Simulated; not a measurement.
# V_Al-V_O in TiAl2O5 (Cmcm), charge +1, part 2 of 2

How does the lattice of TiAl2O5 (Cmcm) respond to V_Al-V_O at charge +1, and which states lie at the filling edge? The model is a cell of 96 host atoms with 1 Al and 1 O taken out.

Plane-wave PAW DFT, PBEsol; relaxation and single points of a defect supercell at fixed charge in a uniform background.

So far: Set-up; Geometry, PBEsol.

## (2) Geometry, PBEsol (continued)

Level of this step: plane-wave PAW DFT, PBEsol; relaxation of all atoms of a defect supercell at fixed charge in a uniform background.

The steps of the relaxation:

| step | energy less that of the first step (eV) | largest force component (eV/Å) |
| --- | --- | --- |
| 1 | 0.0000 | 3.9762 |
| 2 | -3.0088 | 2.0648 |
| 3 | -4.5489 | 0.5299 |
| 4 | -4.4156 | 1.0121 |
| 5 | -4.7322 | 0.1658 |
| 6 | -4.7235 | 0.3869 |
| 7 | -4.7448 | 0.1133 |
| 8 | -4.7502 | 0.0646 |
| 9 | -4.7512 | 0.0295 |
| 10 | -4.7516 | 0.0149 |

Relaxation steps 4, 6 were tried and not accepted.

The atoms that moved most (Å, from the sites as typed, ahead of the random displacement, the mean shift of all atoms taken out):

| atom | dx | dy | dz | length |
| --- | --- | --- | --- | --- |
| O41 | -0.014 | 0.187 | -0.233 | 0.299 |
| Ti49 | 0.002 | -0.215 | 0.203 | 0.296 |
| O56 | -0.004 | 0.286 | 0.064 | 0.293 |
| Al53 | 0.003 | -0.023 | -0.230 | 0.232 |
| O45 | -0.001 | 0.086 | 0.198 | 0.216 |
| O59 | 0.001 | -0.016 | -0.161 | 0.162 |
| O40 | -0.081 | 0.124 | 0.036 | 0.152 |
| O9 | 0.081 | 0.110 | 0.019 | 0.138 |

The largest force component ends at 0.0149 eV/Å, within the tolerance of 0.02 eV/Å. The energy fell by 4.75 eV, counted from the randomly displaced start.

Neighbours of the ideal centre at the end:

| atom | distance (Å) |
| --- | --- |
| O46 | 1.947 |
| O9 | 2.362 |
| O40 | 2.366 |
| Al53 | 2.403 |
| O45 | 2.560 |
| O59 | 2.839 |
| Ti49 | 2.990 |
| O56 | 3.093 |

## (3) Levels and charges at this geometry

This run also reports how far each state near the gap is spread.

File qp1.point/input.yaml:

```yaml
crystal:
  checkpoint: "../qp1.relax_smeared.run"
  host: checkpoint
total_charge: 1
basis:
  ecutwfc: 420
  xc_grid: 2
hamiltonian:
  xc: pbesol
kpoints:
  mp_grid: { grid: [1, 1, 1] }
scf:
  occupations: { method: fermi_dirac, width: 0.01 }
  max_iter: 60
output:
  forces: true
  eigenvalues: true
  charged_corrections:
    epsilon: [4.04, 4.01, 4.42]
    static_epsilon: [10.47, 9.5, 23.16]
    defect_position: [0.483968, 0.451903, 0.586257]
  eigenstates: { localisation: true }
  populations: true
checkpoint:
  read: "../qp1.relax_smeared.run"
  write: "../qp1.point.run"
  compress: false
  write_wavefunctions: false
  write_every: 100000
```

Run with:

```bash
$ dft run input.yaml --threads 4 --pin off --max-ram 6594MiB --backend cpu --events-out ev --progress --plain --runs-dir out
```

Numbers of over 12 decimals in the logs are rounded to 6 here.

The log of the run:

```text
[...]
crystal.checkpoint: the structure is that of <dir>, a `relax` run, at its step 10: its result, under pbesol at a charge of 1 e; 94 atoms read, 0 with a starting moment; crystal.structure_sha256 for this input is
[...]
Crystal: 94 atoms, lattice volume = 975.729 Å³
Basis set: ecut = 420 eV, 19047 PW (Γ), exchange–correlation on 150×144×144 points (8 copies of the dense FFT grid, shifted against one another)
Bands: 377, of which v1, the nominal top of the filled ones, is band 283 counted from 1 (282 counted from 0)
Symmetry: 1 space group operations
[...]
k-points: 1
[...]
Stability of the state it starts from, as read at its close in the unpolarized treatment: not read negative (Ritz values of 1 − χ₀K, real part plus size of imaginary part, from 1.1 to 1.3, by its mixing steps under no symmetry)
[...]
SCF iter   1: F=—  HF=-74981.314471 eV  |F-HF|=—  |Δ(HF+E_count)|=         —  Δρ=2.56e-6  dr2=7.25e-8  ethr=4.05e-11  ⟨swp⟩=3.0  Hψ=904  notcnv=0
[...]
SCF iter   3: F=-74981.314471 eV  HF=-74981.314471 eV  |F-HF|=3.78e-8  |Δ(HF+E_count)|=   1.46e-8  Δρ=1.87e-6  dr2=4.30e-8  ethr=1.28e-11  ⟨swp⟩=2.0  Hψ=952  notcnv=0
SCF 1 converged in 3 iterations: F = -74981.314471 eV  dr2 = 4.30e-8
[...]
SCF converged after 3 iterations
Free energy (F): -74981.314471 eV
[...]
Internal energy: -74981.290344 eV  (E = F + TS)
E sigma→0 (E₀):  -74981.302407 eV
Entropy (-TS):   -0.024126 eV (-0.257 meV/atom)
Fermi energy:    6.539224 eV
[...]
--- Forces (eV/Å), atoms counted from 1 ---
  atom   1  Ti     0.00612348    -0.00198856    -0.00331539
  atom   2  Ti     0.00177258     0.00368586     0.00413315
  [... 6 atoms left out ...]
  atom   9  O     -0.00096202     0.00014215    -0.00083995
  [... 30 atoms left out ...]
  atom  40  O      0.00115229     0.00181670     0.00365887
  atom  41  O     -0.00451637    -0.00410351    -0.01031078
  [... 3 atoms left out ...]
  atom  45  O     -0.00962707    -0.00004099     0.00105527
  atom  46  O      0.00034263     0.01486540    -0.00152271
  [... 2 atoms left out ...]
  atom  49  Ti    -0.00148852     0.00160495     0.00579780
  [... 3 atoms left out ...]
  atom  53  Al     0.00223265    -0.00069340    -0.00577698
  [... 2 atoms left out ...]
  atom  56  O      0.00091023    -0.00492773    -0.00304287
  [... 2 atoms left out ...]
  atom  59  O      0.00058186     0.00733221     0.00571843
  [... 28 atoms left out ...]
  atom  88  O     -0.00689879     0.00087812     0.00033075
  [... 6 atoms left out ...]
  max |Σ_I F_I| component: 6.20e-5 eV/Å
[...]
F Makov-Payne    = n/a  (the rows are of the electrons' constant alone; dft place-levels tells what screens the charge)
[...]
--- Band table (eV) ---
[...]
--- Löwdin populations: 94 sites ---
  site symbol       q [e]
     0     Ti     10.5643
     1     Ti     10.5633
  [... 6 atoms left out ...]
     8      O      6.6662
  [... 30 atoms left out ...]
    39      O      6.6752
    40      O      6.6969
  [... 3 atoms left out ...]
    44      O      6.5806
    45      O      6.5712
  [... 2 atoms left out ...]
    48     Ti     10.5824
  [... 3 atoms left out ...]
    52     Al      1.7418
  [... 2 atoms left out ...]
    55      O      6.7483
  [... 2 atoms left out ...]
    58      O      6.5839
  [... 28 atoms left out ...]
    87      O      6.7892
  [... 6 atoms left out ...]
  spilling = 0.006126 (of n_electrons = 566.000000)
```

Run time: 9 s. Hardware: 4 threads of Arm Neoverse V2, shared host; peak memory 1.3 GiB.

The column dr2 measures how far the density is from self-consistency, as an energy; F and HF (Harris–Foulkes) agree once it is small.

From eigenstates.tsv, first k-point; energies on the run's zero. The participation number counts the atoms that a state is spread over, of 94; bands count from 0.

| spin | band | energy (eV) | occupation | participation | largest share on | share |
| --- | --- | --- | --- | --- | --- | --- |
| both | 278 | 6.233 | 2.00 | 35.7 | O43 | 0.05 |
| both | 279 | 6.299 | 2.00 | 32.8 | O12 | 0.08 |
| both | 280 | 6.481 | 1.99 | 15.6 | O40 | 0.16 |
| both | 281 | 6.503 | 1.95 | 8.0 | O41 | 0.32 |
| both | 282 | 6.526 | 1.58 | 11.5 | O40 | 0.17 |
| both | 283 | 6.551 | 0.48 | 31.3 | O9 | 0.09 |
| both | 284 | 9.179 | 0.00 | 2.1 | Ti49 | 0.67 |
| both | 285 | 9.600 | 0.00 | 8.0 | Ti79 | 0.24 |
| both | 286 | 9.802 | 0.00 | 5.8 | Ti79 | 0.37 |
| both | 287 | 9.816 | 0.00 | 7.9 | Ti79 | 0.24 |
| both | 288 | 9.851 | 0.00 | 7.2 | Ti48 | 0.29 |

Valence electrons by atom (Löwdin), nearest atoms first, with the excess over far atoms of the same element, which can also hold differences between inequivalent host sites (the log counts sites from 0):

| atom | distance from the centre (Å) | electrons | excess |
| --- | --- | --- | --- |
| O46 | 1.95 | 6.571 | -0.140 |
| O9 | 2.36 | 6.666 | -0.045 |
| O40 | 2.37 | 6.675 | -0.036 |
| Al53 | 2.40 | 1.742 | -0.030 |
| O45 | 2.56 | 6.581 | -0.131 |
| O59 | 2.84 | 6.584 | -0.128 |
| Ti49 | 2.99 | 10.582 | 0.016 |
| O56 | 3.09 | 6.748 | 0.037 |

From the caveats of place-levels on the PBEsol run of this state at the zone centre alone, each cut to its opening words:

- charge +1: how wide its charge is, is not read beside other atoms or cores, and a band state would take no correction
- charge +1: its only k-point is the zone centre, where a defect's energies can be off by tenths of an eV or more
- charge +1: the far atoms show a dipole or second moment of the defect's charge, for which the correction takes or leaves out 0.74 eV: further moments aren't read, and the [...]

## (4) Results

```json
{
 "charge": "+1",
 "total moment": "none, the run has no spin polarisation",
 "energy over the lowest state of this charge, uncorrected": "0.13 eV",
 "energy gained in the first finished relaxation of this state as set up": "4.75 eV, from the randomly displaced start",
 "largest displacement from the ideal sites": "0.30 Å",
 "atoms nearest to the centre": "O 1.95, O 2.36, O 2.37, Al 2.40, O 2.56, O 2.84 Å",
 "states at the filling edge": "filled in part"
}
```

**Reading.** At charge +1 the cell relaxes by 4.75 eV from its start (a figure that depends in part on that start) in its first finished relaxation; after the last one (PBEsol) atoms stand up to 0.30 Å from the ideal sites. place-levels (PBEsol) holds charge +1 at 2 μB (lowest) and 0 μB (0.09 eV over the lowest), and puts (+1/0) at 0.01 eV above the valence top, with a gap of 3.02 eV. Another run of this charge, with another spin or start, lies 0.13 eV lower under PBEsol at the zone centre alone, a margin that sampling or further relaxation can turn. The energy fell by 4.752 eV from the randomly displaced start; against the sites as typed, O41 ends farthest off, by 0.30 Å, once the mean shift is taken out. Under PBEsol at the zone centre alone, some levels at the filling edge are filled in part, under a smearing of 0.01 eV. Fixed occupations did not converge here, and a width of 0.01 eV did. Limits: sampling at the zone centre alone can move energies of charged and open-shell states by tenths of an eV or more in cells of this size; PBEsol makes the gap too small and tends to spread out bound carriers.

[Logs are printed without paths, hosts, clocks, repeated set-up lines and the standing remarks that a program may print on its own settings, such as how far it seeks lower states.]

[Hosts, paths, dates, database ids (printed as entryN), source tags and the programs' standing remarks are cut or masked in the printed files.]

[A defect's name tells the site on which it was built; relaxed atoms can leave that site.]

[For some hosts the program warned that the k-mesh of the response run may be too coarse for force constants and the static dielectric constant; such warnings are not shown here.]
